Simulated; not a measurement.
The system is CrBr2, space group C2/m.

Symmetry: C2/m, No. 12, monoclinic system. Conventional cell: a = 7.489 Å, b = 3.662 Å, c = 6.507 Å, α = 90.00°, β = 96.41°, γ = 90.00°. Nearest to Cr lie 6 Br at 2.55 to 3.20 Å. Nearest to Br lie 3 Cr at 2.55 to 3.20 Å. Farther neighbours and most contacts between anions are not listed.

```
Cr Br
1.0
     3.74467   -1.83106    0.00000
     7.48934    3.66211    0.00000
    -0.72685    0.00000    6.46595
Cr Br
2 4
Direct
  0.00000 0.00000 0.00000
  0.00000 0.50000 0.00000
  0.64577 0.32289 0.23323
  0.64577 0.82289 0.23323
  0.35423 0.17711 0.76677
  0.35423 0.67711 0.76677
```

Computed with an electronic-structure code: PBE with U = 3.5 eV on Cr d; plane-wave spin-polarised DFT, collinear, default PAW files, self-consistent single point. Run with cutoff 420 eV, 10×5×6 k-mesh, Fermi-Dirac occupations, smearing width 0.05 eV, search for lower states off, initial order antiferro q=(0,1/2,0) +-, supercell matrix ([1, 0, 0], [0, 2, 0], [0, 0, 1]), start orbitals matrices of the lowest run so far, starting moments 3 -3 0 0 0 0 μB. Functional: PBE with U = 3.5 eV on Cr d. The cell is a computed entry of a database, at its computed volume; whether it is the phase that this substance takes at low temperature was not checked, so the results belong to this structure alone. The program's own search for lower states was off in the run that this rests on.

**Question.** Give the site moment at this level of theory.

Opposed moments of equal size cancel, so the cell has no net moment. Symmetry leaves 2 kinds of site among the 6 atoms, and equivalent atoms carry values of equal size. Of the site moment by atom, the largest in size is 3.58 μB, on Cr1.

Site moment by atom:

```tsv
atom	site moment (μB)
Cr1	3.58
Cr2	-3.58
Br3	-0.01
Br4	0.01
Br5	0.01
Br6	-0.01
```

Cost of the run (SCF, PBE+U, spin-polarised, CrBr2, 6 atoms, k-mesh 10×5×6, cutoff 420 eV): 1.8 min of wall time on 2 threads of Arm Neoverse N1, shared host.

[Logs and program files are shortened in this print: banners, set-up blocks, solver, clock and traceback lines can be left out without a mark of their own.]

[Logs are printed without paths, hosts, clocks, repeated set-up lines and the standing remarks that a program may print on its own settings, such as how far it seeks lower states.]

[Hosts, paths, dates, database ids (printed as entryN), source tags and the programs' standing remarks are cut or masked in the printed files.]

[Where a cell is said to come from a database of computed structures, the database is the Materials Project.]
